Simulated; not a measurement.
# Monolayer MnGa2S4: surface electronic structure, part 5 of 5

How far below the vacuum do the levels of monolayer MnGa2S4 lie, and where along the normal do they sit?

DFT, PBEsol, plane-wave PAW, default files, scalar-relativistic.

So far, work function, upper face (eV): step 3 (relaxation) 4.01; step 4 (bands by layer) 4.01; step 5 (before relaxation) 3.94.

### Step 6. Maps in the surface zone

Analysers record intensity over the zone at fixed energy, so the same weights are taken on a square grid of wave vectors.

File input.yaml:

```yaml
crystal:
  lattice:
    - [3.7448897538, 0.0, 0.0]
    - [-1.8724448769, 3.2431696612, 0.0]
    - [0.0, 0.0, 24.1236431326]
  atoms:
    - { symbol: S, position: [0.6666666667, 0.3333333333, 0.6838635758] }
    - { symbol: Ga, position: [0.3333333333, 0.6666666667, 0.6454591004] }
    - { symbol: S, position: [0.3333333333, 0.6666666667, 0.5532517935] }
    - { symbol: Ga, position: [0.6666666667, 0.3333333333, 0.4967672209] }
    - { symbol: S, position: [0.0, 0.0, 0.4483450608] }
    - { symbol: Mn, position: [0.0, 0.0, 0.3509339911], spin: 4.0 }
    - { symbol: S, position: [0.6666666667, 0.3333333333, 0.3193310635] }
magnetization:
  spin_polarized: true
kpoints:
  mp_grid: { grid: [12, 12, 1] }
scf:
  occupations: { method: fermi_dirac, width: 0.05 }
  n_extra_bands: 9
hamiltonian:
  xc: pbesol
  pseudopotentials: { kind: paw }
output:
  forces: true
  write_potential: true
  volumetric_format: []
  eigenstates:
    kpoints:
      - [0.2841827, -0.2620073, 0.0]
      - [0.3736599, -0.3067459, 0.0]
      - [0.463137, -0.3514845, 0.0]
      - [-0.4473858, -0.396223, 0.0]
      - [-0.3579086, -0.4409616, 0.0]
      - [-0.2684315, -0.4857002, 0.0]
      # [... 73 more points ...]
      - [-0.0894772, 0.0447386, 0.0]
      - [0.0, 0.0, 0.0]
    e_range: [-3.0, 1.5]
    unfold:
      supercell_matrix: [[1, 0, 0], [0, 1, 0], [0, 0, 1]]
      layers:
        axis: 3
        edges: [0.153519, 0.399503, 0.417089, 0.586106, 0.599355, 0.849675]
efield:
  axis: 3
  dipole_correction: true
```

Run with:

```
$ dft run input.yaml --threads 4 --pin off --max-ram 12288MiB --backend cpu --events-out ev --progress --plain --runs-dir out
```

Numbers of over 12 decimals in the logs are rounded to 6 here.

The log of the run:

```text
[...]
Crystal: 7 atoms, lattice volume = 292.989 Å³
Basis set: ecut = 420 eV, 5769 PW (Γ), exchange–correlation on 54×54×324 points (8 copies of the dense FFT grid, shifted against one another)
Bands: 42, of which v1, the nominal top of the filled ones, is band 33 counted from 1 (32 counted from 0)
Symmetry: 6 space group operations
k-points: 19 of 144 (time reversal used)
[...]
Starting moments: Σ|m| = 4 μB on 1 of 7 sites
[...]
SCF iter   1: F=—  HF=-14899.042174 eV  |F-HF|=—  |Δ(HF+E_count)|=         —  Δρ=1.91e-2 (↑1.91e-2 ↓1.80e-2)  dr2=6.03e0  dr2_m=3.32e-1  M=4.674 μB ∫|m|=4.702 μB  β_m=1.00  ethr=3.10e-3  p=0.000 e·Å  D=6.96e-7 V/Å  ΔV_dip=-0.00 eV  dr2_dipole=1.54e0  V_vac-E_F(+/−)=5.63/5.63 eV  ⟨swp⟩=9.7  Hψ=7680  notcnv=0  defer=4
[...]
SCF iter  14: F=-14898.302189 eV  HF=-14898.302189 eV  |F-HF|=1.12e-9  |Δ(HF+E_count)|=   4.36e-8  Δρ=7.01e-7 (↑7.01e-7 ↓4.29e-7)  dr2=7.05e-9  dr2_m=1.32e-10  M=4.376 μB ∫|m|=4.478 μB  ethr=1.54e-10  p=0.109 e·Å  D=6.74e-2 V/Å  ΔV_dip=-1.63 eV  dr2_dipole=1.10e-9  V_vac-E_F(+/−)=4.01/5.63 eV  ⟨swp⟩=17.8  Hψ=13283  notcnv=0
SCF 1 converged in 14 iterations: F = -14898.302189 eV  dr2 = 7.05e-9
[...]
SCF converged after 14 iterations
Magnetization: 4.3763 μB (34.6882 up, 30.3118 down)
Absolute magnetization: 4.4758 μB (∫|ρ↑−ρ↓|, with the PAW one-centre terms)
[...]
Per-site moments (μB) at R_I (Å): [(0.00348632, 0.970301), (0.00212592, 0.917555), (0.00788241, 0.917555), (-0.00407557, 1.013713), (0.014191, 0.969338), (3.643223, 0.945692), (0.071960, 0.945692)]
Free energy (F): -14898.302189 eV
[...]
Internal energy: -14898.287588 eV  (E = F + TS)
E sigma→0 (E₀):  -14898.294888 eV
Entropy (-TS):   -0.014601 eV (-2.086 meV/atom)
Fermi energy:    1.279416 eV
Dipole field:    D = 0.067413 V/Å  (p = 0.109152 e·Å, saw-weighted, corrected)
Work function:   Φ+ = 4.0057 eV   Φ− = 5.6319 eV
[...]
--- Forces (eV/Å), atoms counted from 1 ---
  atom   1  S     -0.00000000     0.00000000     0.08138329
  atom   2  Ga     0.00000000    -0.00000000     0.02876057
  atom   3  S     -0.00000000    -0.00000000     0.04278204
  atom   4  Ga     0.00000000    -0.00000000    -0.00052145
  atom   5  S      0.00000000     0.00000000    -0.01424292
  atom   6  Mn    -0.00000000     0.00000000    -0.07386457
  atom   7  S      0.00000000     0.00000000    -0.06430382
  max |Σ_I F_I| component: 6.85e-6 eV/Å
--- Band table (eV; the first three rows and the last of 38) ---
  k-point 0 ↑: bands = [... 29 lower, -1.1793, -0.8636, -0.8636, 0.5140, 1.2147, 2.0226, 2.2828, 2.2828, ... 5 higher]
  k-point 1 ↑: bands = [... 29 lower, -1.3138, -1.0017, -0.7696, 0.8044, 1.4550, 1.9006, 2.1684, 2.2901, ... 5 higher]
  k-point 2 ↑: bands = [... 29 lower, -1.4616, -1.2314, -0.6969, 0.9318, 1.2366, 1.8697, 1.9126, 2.4596, ... 5 higher]
  k-point 18 ↓: bands = [... 29 lower, -0.8818, 1.3910, 1.9742, 2.4239, 2.6041, 3.1627, 3.3263, 3.3324, ... 5 higher]
```

The job ended after 20 s (4 threads of AMD EPYC 9R45, shared host; peak memory 1.4 GiB; 79 s of CPU time).

Numbers from this step:

```yaml
free_energy: -14898.3022 eV
energy_at_zero_smearing: -14898.2949 eV
smearing_term_ts: 0.01460 eV
fermi_energy: 1.279 eV
magnetization: 4.376 μB
absolute_magnetization: 4.476 μB
site_moments: 0.003486, 0.002126, 0.007882, -0.004076, 0.01419, 3.643, 0.07196 μB
work_function_upper_face: 4.005 eV
work_function_lower_face: 5.632 eV
```

A(k, E = +0.00 eV), top over kx and ky. Zero: Fermi level; centre [0, 0, 0]; axes [1, 0, 0], [0, 1, 0].

Values in eV⁻¹, 12 rows by 16 columns, each cell a mean:
```
0.31 0.42 0.23 0.12 0.03 0.03 0.18 0.75 0.75 0.18 0.03 0.03 0.12 0.23 0.42 0.31
0.08 0.05 0.03 0.03 0.03 0.05 0.19 0.48 0.48 0.19 0.05 0.03 0.03 0.03 0.05 0.08
0.37 0.63 0.39 0.16 0.07 0.03 0.16 0.70 0.70 0.16 0.03 0.07 0.16 0.39 0.63 0.37
0.44 0.92 0.85 0.52 0.38 0.08 0.10 0.32 0.32 0.10 0.08 0.38 0.52 0.85 0.92 0.44
0.05 0.22 0.38 0.61 0.61 0.28 0.13 0.23 0.23 0.13 0.28 0.61 0.61 0.38 0.22 0.05
0.02 0.03 0.04 0.07 0.10 0.14 0.62 1.35 1.35 0.62 0.14 0.10 0.07 0.04 0.03 0.02
0.02 0.03 0.04 0.07 0.10 0.14 0.62 1.35 1.35 0.62 0.14 0.10 0.07 0.04 0.03 0.02
0.05 0.22 0.38 0.61 0.61 0.28 0.13 0.23 0.23 0.13 0.28 0.61 0.61 0.38 0.22 0.05
0.44 0.92 0.85 0.52 0.38 0.08 0.10 0.32 0.32 0.10 0.08 0.38 0.52 0.85 0.92 0.44
0.37 0.63 0.39 0.16 0.07 0.03 0.16 0.70 0.70 0.16 0.03 0.07 0.16 0.39 0.63 0.37
0.08 0.05 0.03 0.03 0.03 0.05 0.19 0.48 0.48 0.19 0.05 0.03 0.03 0.03 0.05 0.08
0.31 0.42 0.23 0.12 0.03 0.03 0.18 0.75 0.75 0.18 0.03 0.03 0.12 0.23 0.42 0.31
```
Columns: kx (Å⁻¹) from -1.20 to 1.20; rows upwards: ky (Å⁻¹) from -1.20 to 1.20.

A(k, E = -0.50 eV), top over kx and ky. Zero: Fermi level; centre [0, 0, 0]; axes [1, 0, 0], [0, 1, 0].

Ten even steps from '0' (0.01 eV⁻¹) to '9' (2.79 eV⁻¹):
```
00000000000000000
00000000200000000
00000000200000000
00000000100000000
00100000000000100
00110000000001100
00000000000000000
00000001410000000
00000004940000000
00000001410000000
00000000000000000
00110000000001100
00100000000000100
00000000100000000
00000000200000000
00000000200000000
00000000000000000
```
Columns: kx (Å⁻¹) from -1.20 to 1.20; rows upwards: ky (Å⁻¹) from -1.20 to 1.20.

Levels are drawn here with a half width of 0.1 eV, so heights of A(k,E) don't compare between steps with other widths.

In the map at +0.00 eV the intensity peaks 0.15 Å⁻¹ from the map's centre (the map runs past the first zone), and 20 % of the points pass 30 % of that peak; the grid step of 0.15 Å⁻¹ is coarse against sharp contours.

### Step 7. Other settings

This step: DFT, PBEsol, plane-wave PAW, default files, scalar-relativistic; changed: scf.occupations.method = "cold", scf.occupations.width = 0.2.

Other settings are tried.

input.yaml, the sections that differ from step 6:

```yaml
scf:
  occupations: { method: cold, width: 0.2 }
  n_extra_bands: 9
output:
  forces: true
  write_potential: true
  volumetric_format: []
  dos:
    projected: true
    de: 0.05
    e_range: [-30, 12]
    method: { smearing: { sigma: 0.15, scheme: gaussian } }
# crystal, magnetization, kpoints, hamiltonian, efield: as in step 6
```

The log of the run:

```text
[...]
Crystal: 7 atoms, lattice volume = 292.989 Å³
Basis set: ecut = 420 eV, 5769 PW (Γ), exchange–correlation on 54×54×324 points (8 copies of the dense FFT grid, shifted against one another)
Bands: 42, of which v1, the nominal top of the filled ones, is band 33 counted from 1 (32 counted from 0)
Symmetry: 6 space group operations
k-points: 19 of 144 (time reversal used)
[...]
Starting moments: Σ|m| = 4 μB on 1 of 7 sites
[...]
SCF iter   1: F=—  HF=-14899.042908 eV  |F-HF|=—  |Δ(HF+E_count)|=         —  Δρ=1.91e-2 (↑1.91e-2 ↓1.79e-2)  dr2=6.05e0  dr2_m=3.23e-1  M=4.667 μB ∫|m|=4.692 μB  β_m=1.00  ethr=3.10e-3  p=0.000 e·Å  D=6.96e-7 V/Å  ΔV_dip=-0.00 eV  dr2_dipole=1.55e0  V_vac-E_F(+/−)=5.65/5.65 eV  ⟨swp⟩=8.9  Hψ=7255  notcnv=0
[...]
SCF iter  10: F=—  HF=-14898.292889 eV  |F-HF|=—  |Δ(HF+E_count)|=         —  Δρ=5.86e-4 (↑5.86e-4 ↓3.92e-4)  dr2=2.04e-3  dr2_m=5.62e-4  M=4.386 μB ∫|m|=4.477 μB  β_m=0.70  ethr=6.77e-9  p=0.108 e·Å  D=6.69e-2 V/Å  ΔV_dip=-1.61 eV  dr2_dipole=1.14e-3  V_vac-E_F(+/−)=4.01/5.62 eV  ⟨swp⟩=2.0  Hψ=2530  notcnv=0  defer=94
[...]
iteration 10: the input's own smearing fills from here on; a Gaussian of 0.2 eV has filled iterations ahead of it
SCF iter  11: F=—  HF=-14898.292878 eV  |F-HF|=—  |Δ(HF+E_count)|=   1.14e-5  S|Δr|=    0.00e0  Δρ=1.95e-4 (↑1.54e-4 ↓1.95e-4)  dr2=5.18e-5  dr2_m=7.58e-5  M=4.387 μB ∫|m|=4.480 μB  β_m=0.84  ethr=6.77e-9  p=0.111 e·Å  D=6.84e-2 V/Å  ΔV_dip=-1.65 eV  dr2_dipole=9.29e-6  V_vac-E_F(+/−)=3.99/5.64 eV  ⟨swp⟩=3.3  Hψ=3555  notcnv=0  defer=94
[...]
SCF iter  16: F=-14898.292912 eV  HF=-14898.292912 eV  |F-HF|=2.94e-8  |Δ(HF+E_count)|=   1.19e-7  S|Δr|=    0.00e0  Δρ=5.04e-7 (↑3.80e-7 ↓5.04e-7)  dr2=2.47e-9  dr2_m=2.02e-10  M=4.390 μB ∫|m|=4.485 μB  ethr=5.83e-11  p=0.111 e·Å  D=6.85e-2 V/Å  ΔV_dip=-1.65 eV  dr2_dipole=3.77e-12  V_vac-E_F(+/−)=3.99/5.65 eV  ⟨swp⟩=8.2  Hψ=10375  notcnv=0
SCF 1 converged in 16 iterations: F = -14898.292912 eV  dr2 = 2.47e-9
[...]
this state was not tested for a lower state beside it, because cold or Methfessel-Paxton smearing, or corrected tetrahedra, fill the levels in a way that the test cannot read (fill_not_monotonic; see scf.lower_state_search)
SCF converged after 16 iterations
an eigenvalue changed by more than its tolerance at an iteration that met the thresholds in force, so the SCF went on 1 time: the last check found none over its tolerance
Magnetization: 4.3897 μB (34.6948 up, 30.3052 down)
Absolute magnetization: 4.4823 μB (∫|ρ↑−ρ↓|, with the PAW one-centre terms)
[...]
Per-site moments (μB) at R_I (Å): [(0.00549077, 0.970301), (0.00337631, 0.917555), (0.00877065, 0.917555), (-0.00300688, 1.013713), (0.015949, 0.969338), (3.644475, 0.945692), (0.072566, 0.945692)]
Free energy (F): -14898.292912 eV
[...]
Internal energy: -14898.296895 eV  (E = F + TS)
E sigma→0 (E₀):  -14898.294240 eV
Entropy (-TS):   0.003983 eV (0.569 meV/atom)
Fermi energy:    1.279055 eV
Step filling:    the computed levels leave a gap of 0.0209 eV = 0.1 smearing widths at the electron count; against every level under it full and every level over it empty, smearing changes F+E_penalty+E_count by +2.374 meV and its σ→0 estimate by +1.046 meV
Dipole field:    D = 0.068529 V/Å  (p = 0.110959 e·Å, saw-weighted, corrected)
Work function:   Φ+ = 3.9934 eV   Φ− = 5.6466 eV
[...]
--- Forces (eV/Å), atoms counted from 1 ---
  atom   1  S      0.00000000     0.00000000     0.08818610
  atom   2  Ga     0.00000000    -0.00000000     0.01621374
  atom   3  S      0.00000000    -0.00000000     0.05660373
  atom   4  Ga     0.00000000    -0.00000000    -0.00699058
  atom   5  S      0.00000000     0.00000000     0.00804283
  atom   6  Mn     0.00000000     0.00000000    -0.09434090
  atom   7  S      0.00000000     0.00000000    -0.06769669
  max |Σ_I F_I| component: 1.82e-5 eV/Å
--- Band table (eV; the first three rows and the last of 38) ---
  k-point 0 ↑: bands = [... 29 lower, -1.1828, -0.8591, -0.8591, 0.5084, 1.2106, 2.0235, 2.2910, 2.2910, ... 5 higher]
  k-point 1 ↑: bands = [... 29 lower, -1.3138, -0.9980, -0.7673, 0.8037, 1.4478, 1.9074, 2.1765, 2.2910, ... 5 higher]
  k-point 2 ↑: bands = [... 29 lower, -1.4581, -1.2250, -0.6956, 0.9364, 1.2440, 1.8778, 1.9029, 2.4574, ... 5 higher]
  k-point 18 ↓: bands = [... 29 lower, -0.8689, 1.3949, 1.9797, 2.4294, 2.6197, 3.1673, 3.3228, 3.3385, ... 5 higher]
```

Elapsed: 8.4 s, on 4 threads; peak memory 0.97 GiB; 32 s of CPU time.

Residual by cycle:

cycle, log10 residual and a bar from the least value:
```
        1        0.8 ##############################
        2        0.2 ############################
        4       -0.6 ##########################
        5       -0.8 #########################
        6       -1.7 ######################
        8       -4.8 ############
        9       -5.4 ##########
       11       -4.3 ##############
       12       -4.3 ##############
       13       -5.0 ############
       15       -7.4 ####
       16       -8.6
```

The run finished with changed settings (scf.occupations.method = "cold" and scf.occupations.width = 0.2); it serves as a test.

Side by side:

```csv
quantity,this run,sound run,difference
free energy (eV),-14898.29,-14898.30,0.00928
energy at zero smearing (eV),-14898.29,-14898.29,6.5e-4
smearing term TS (eV),-0.0039831,0.014601,-0.0186
Fermi energy (eV),1.2791,1.2794,-3.6e-4
gap by band count (eV),-1.5734,-1.5799,0.00647
magnetization (μB),4.3897,4.3763,0.0134
absolute magnetization (μB),4.4823,4.4758,0.00648
DOS at the Fermi level (states/eV/cell),1.9327,1.9224,0.0103
"work function, upper face (eV)",3.9935,4.0052,-0.0117
"work function, lower face (eV)",5.6466,5.6323,0.0143
```

### Step 8. Outcome

- work function: 4.01 eV (other face 5.63 eV)

**Reading.** The Fermi level of monolayer MnGa2S4 lies 4.01 eV (other face 5.63 eV) below the vacuum. At 21.2 eV the valence spectrum has its highest listed peaks within 10.8 eV at 3.2 eV (S 3p) and 4.2 eV (S 3p). At 1486.7 eV the valence spectrum has its highest listed peaks within 13 eV at 3.2 eV (S 3p), 4.2 eV (S 3p) and 7.9 eV (mixed, Ga 4s leading), and the deeper Ga 3d line at 16.2 eV is higher still (without the spin–orbit splitting that a measurement shows). The shell named is the one with most of the intensity, cross sections included, not always the one with most states there. In the main run, from 1486.7 eV towards hard X-rays the S 3s share grows by 36 points, as its cross section falls more slowly with photon energy than those of the shells it gains on. With the starting positions, the work function moves from 4.01 to 3.94 eV. The state is magnetic, reached from one typed start. The structure comes from a computed Materials Project entry, not from a measurement. The in-plane lattice is the parent's, not this functional's own. Semilocal functionals put filled localised shells such as Ga 3d too near the top of the filled states. Small or evenly spaced maxima in the DOS and spectra can be ripples of the k-mesh. The metal moments are parallel here, while many such compounds order antiferromagnetically, which changes gaps and band edges.

[Logs are printed without paths, hosts, clocks, repeated set-up lines and the standing remarks that a program may print on its own settings, such as how far it seeks lower states.]

[Hosts, paths, dates, database ids (printed as entryN), source tags and the programs' standing remarks are cut or masked in the printed files.]

[Maps of the electrostatic potential energy from the program leave out the sawtooth potential of an applied field or a dipole correction, so their vacuum need not be flat; work functions include it.]
